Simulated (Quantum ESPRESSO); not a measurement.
# FeP: magnetism against biaxial strain, part 2 of 2

Aim: follow moments and order energies of FeP with biaxial strain.

Quantum ESPRESSO 7.5; PBE; plane waves with GBRV 1.5 PBE potentials, no spin-orbit coupling.

So far, absolute magnetization (μB): step 2 (biaxial 0.96, ferro ++++) 1.65; step 3 (biaxial 0.96, antiferro ++--) 2.21.

**4. Biaxial 0.96, no spin polarisation**

Contents of pw.in:

```
&CONTROL
  calculation = 'scf'
  prefix = 'pwscf'
  outdir = './tmp'
  pseudo_dir = './pseudo'
  disk_io = 'nowf'
  tprnfor = .true.
  tstress = .true.
/
&SYSTEM
  ibrav = 0
  nat = 8
  ntyp = 2
  ecutwfc = 40
  ecutrho = 280
  nbnd = 55
  occupations = 'smearing'
  smearing = 'fd'
  degauss = 0.00367493
/
&ELECTRONS
  conv_thr = 1.6d-08
  electron_maxstep = 150
  mixing_beta = 0.3
/
ATOMIC_SPECIES
Fe     55.8450 fe_pbe_v1.5.uspp.F.UPF
P      30.9738 p_pbe_v1.5.uspp.F.UPF
CELL_PARAMETERS angstrom
   4.9795200000    0.0000000000    0.0000000000
   0.0000000000    2.9692800000    0.0000000000
   0.0000000000    0.0000000000    5.7930000000
ATOMIC_POSITIONS crystal
Fe      0.9950000000    0.7500000000    0.2000000000
Fe      0.0050000000    0.2500000000    0.8000000000
Fe      0.5050000000    0.2500000000    0.7000000000
Fe      0.4950000000    0.7500000000    0.3000000000
P       0.8100000000    0.7500000000    0.5700000000
P       0.1900000000    0.2500000000    0.4300000000
P       0.6900000000    0.2500000000    0.0700000000
P       0.3100000000    0.7500000000    0.9300000000
K_POINTS automatic
6 10 6 0 0 0
```

Command:

```console
$ OMP_NUM_THREADS=1 mpirun -n 4 pw.x -nk 4 -in pw.in > pw.out
```

Output:

```text
     [... lines left out ...]
Program PWSCF v.7.5 starts
     [... lines left out ...]
     number of atoms/cell      =            8
     [... lines left out ...]
     number of electrons       =        84.00
     number of Kohn-Sham states=           55
     kinetic-energy cutoff     =      40.0000  Ry
     charge density cutoff     =     280.0000  Ry
     scf convergence threshold =      1.6E-08
     [... lines left out ...]
      8 Sym. Ops., with inversion, found ( 6 have fractional translation)
     [... lines left out ...]
     number of k points=    96  Fermi-Dirac smearing, width (Ry)=  0.0037
     [... lines left out ...]
     iteration # 11     ecut=    40.00 Ry     beta= 0.30
     [... lines left out ...]
     the Fermi energy is    17.7116 ev
!    total energy              =   -1063.78678338 Ry
     estimated scf accuracy    <          9.6E-09 Ry
     smearing contrib. (-TS)   =      -0.00412275 Ry
     [... lines left out ...]
     convergence has been achieved in  11 iterations
     [... lines left out ...]
     Total force =     0.041968     Total SCF correction =     0.000057
     [... lines left out ...]
          total   stress  (Ry/bohr**3)                   (kbar)     P=      124.99
     [... lines left out ...]
```

The job ended after 96 s (4 MPI ranks of Arm Neoverse V1, shared host; peak memory 0.63 GiB).

This step gave:

```yaml
smearing_term_ts: 0.05609 eV
pressure: 12.50 GPa
final_state: non-magnetic (no spin polarisation)
```

**5. Biaxial 1.04, ferro ++++**

pw.in, as its differences from that of step 4:

```diff
@@ -15,3 +15,3 @@
   ecutrho = 280
-  nbnd = 55
+  nbnd = 60
   occupations = 'smearing'
@@ -19,2 +19,5 @@
   degauss = 0.00367493
+  nspin = 2
+  starting_magnetization(1) = 0.175
+  starting_magnetization(2) = 0
 /
@@ -29,4 +32,4 @@
 CELL_PARAMETERS angstrom
-   4.9795200000    0.0000000000    0.0000000000
-   0.0000000000    2.9692800000    0.0000000000
+   5.3944800000    0.0000000000    0.0000000000
+   0.0000000000    3.2167200000    0.0000000000
    0.0000000000    0.0000000000    5.7930000000
```

Output:

```text
     [... lines left out ...]
Program PWSCF v.7.5 starts
     [... lines left out ...]
     number of atoms/cell      =            8
     [... lines left out ...]
     number of electrons       =        84.00
     number of Kohn-Sham states=           60
     kinetic-energy cutoff     =      40.0000  Ry
     charge density cutoff     =     280.0000  Ry
     scf convergence threshold =      1.6E-08
     [... lines left out ...]
      8 Sym. Ops., with inversion, found ( 6 have fractional translation)
     [... lines left out ...]
     number of k points=    96  Fermi-Dirac smearing, width (Ry)=  0.0037
     [... lines left out ...]
     iteration # 18     ecut=    40.00 Ry     beta= 0.30
     [... lines left out ...]
     Magnetic moment per site  (integrated on atomic sphere of radius R)
     atom   1 (R=0.177)  charge= 14.1212  magn=  0.5613
     atom   2 (R=0.177)  charge= 14.1212  magn=  0.5613
     atom   3 (R=0.177)  charge= 14.1212  magn=  0.5613
     atom   4 (R=0.177)  charge= 14.1212  magn=  0.5613
     atom   5 (R=0.177)  charge=  2.7008  magn= -0.0350
     atom   6 (R=0.177)  charge=  2.7008  magn= -0.0350
     atom   7 (R=0.177)  charge=  2.7008  magn= -0.0350
     atom   8 (R=0.177)  charge=  2.7008  magn= -0.0350
     [... lines left out ...]
     the Fermi energy is    14.5751 ev
!    total energy              =   -1063.76244067 Ry
     estimated scf accuracy    <          6.1E-09 Ry
     smearing contrib. (-TS)   =      -0.00287301 Ry
     [... lines left out ...]
     total magnetization       =     2.05 Bohr mag/cell
     absolute magnetization    =     2.61 Bohr mag/cell
     convergence has been achieved in  18 iterations
     [... lines left out ...]
     Total force =     0.028075     Total SCF correction =     0.000191
     [... lines left out ...]
          total   stress  (Ry/bohr**3)                   (kbar)     P=     -176.81
     [... lines left out ...]
```

It took 5.9 min on 4 MPI ranks; peak memory 0.92 GiB.

Numbers from this step:

* smearing term TS: 0.03909 eV
* pressure: -17.68 GPa
* magnetization: 2.049 μB
* absolute magnetization: 2.606 μB
* final state: ferromagnetic
* largest moment: 0.5613 μB

**6. A faulty input**

As a test, an input with a fault in it is run.

pw.in, as its differences from that of step 5:

```diff
@@ -11,3 +11,3 @@
   ibrav = 0
-  nat = 8
+  nat = 9
   ntyp = 2
@@ -25,3 +25,3 @@
   conv_thr = 1.6d-08
-  electron_maxstep = 150
+  electron_maxstep = 100
   mixing_beta = 0.3
@@ -32,4 +32,4 @@
 CELL_PARAMETERS angstrom
-   5.3944800000    0.0000000000    0.0000000000
-   0.0000000000    3.2167200000    0.0000000000
+   5.1870000000    0.0000000000    0.0000000000
+   0.0000000000    3.0930000000    0.0000000000
    0.0000000000    0.0000000000    5.7930000000
```

Output:

```text
     [... lines left out ...]
Program PWSCF v.7.5 starts
     Error in routine read_cards (9):
     wrong number of columns in ATOMIC_POSITIONS
 %%%%%%%%%%%%%%%%%%%%%%%%%%%%%%%%%%%%%%%%%%%%%%%%%%%%%%%%%%%%%%%%%%%%%%%%%%%%%%
     stopping ...
```

Wall time 0.49 s (4 MPI ranks); peak memory 0.05 GiB.

The input was rejected at the start.

The program's message: “read_cards (9): wrong number of columns in ATOMIC_POSITIONS”

The fault put into the input: a wrong number of atoms.

**7. The series**

The runs not shown differ from these in the moved quantity alone.

States, by row:

```tsv
biaxial	ferro ++++	antiferro ++--	no spin polarisation
0.96	ferromagnetic	antiferromagnetic	non-magnetic
0.98	ferromagnetic	antiferromagnetic	non-magnetic
1	ferromagnetic	antiferromagnetic	non-magnetic
1.02	ferromagnetic	antiferromagnetic	non-magnetic
1.04	ferromagnetic	antiferromagnetic	non-magnetic
```

The largest site moment by biaxial:

```tsv
biaxial (factor)	ferro ++++ (μB)	antiferro ++-- (μB)
0.9600	0.363	0.495
0.9800	0.414	0.566
1.0000	0.456	0.648
1.0200	0.503	0.752
1.0400	0.561	0.875
```

Energy less that of the parallel start against biaxial; values in meV a seeded atom:

```tsv
biaxial (factor)	antiferro ++--	no spin polarisation
0.9600	-6.67	11.8
0.9800	-9.25	17.5
1.0000	-12.2	23.3
1.0200	-16.3	29.0
1.0400	-21.9	35.1
```

The energy over the lowest by biaxial; values in meV an atom:

```tsv
biaxial (factor)	ferro ++++	antiferro ++--	no spin polarisation
0.9600	35.1	31.8	41.1
0.9800	4.94	0.317	13.7
1.0000	6.10	0	17.8
1.0200	33.5	25.3	48.0
1.0400	82.5	71.5	100
```

**8. Results**

| Item | Value |
| --- | --- |
| moment, parallel start | 0.363 to 0.561 μB |
| states met from these starts | antiferromagnetic and ferromagnetic |

What this shows: The moment of the parallel start goes from 0.363 μB at 0.96 to 0.561 μB at 1.04. The net moment of the cell goes from 1.36 to 2.05 μB. The radius of the spheres follows the nearest distance, so part of the change of the site moments is the spheres'. The largest moment of the start antiferro ++-- lies between 0.495 and 0.875 μB. The start antiferro ++-- lies under the parallel one at every finished point, by 6.67 to 21.9 meV a seeded atom.

[Logs and program files are shortened in this print: banners, set-up blocks, solver, clock and traceback lines can be left out without a mark of their own.]

[Logs are printed without paths, hosts, clocks, repeated set-up lines and the standing remarks that a program may print on its own settings, such as how far it seeks lower states.]

[Hosts, paths, dates, database ids (printed as entryN), source tags and the programs' standing remarks are cut or masked in the printed files.]

[Where a cell is said to come from a database of computed structures, the database is the Materials Project.]
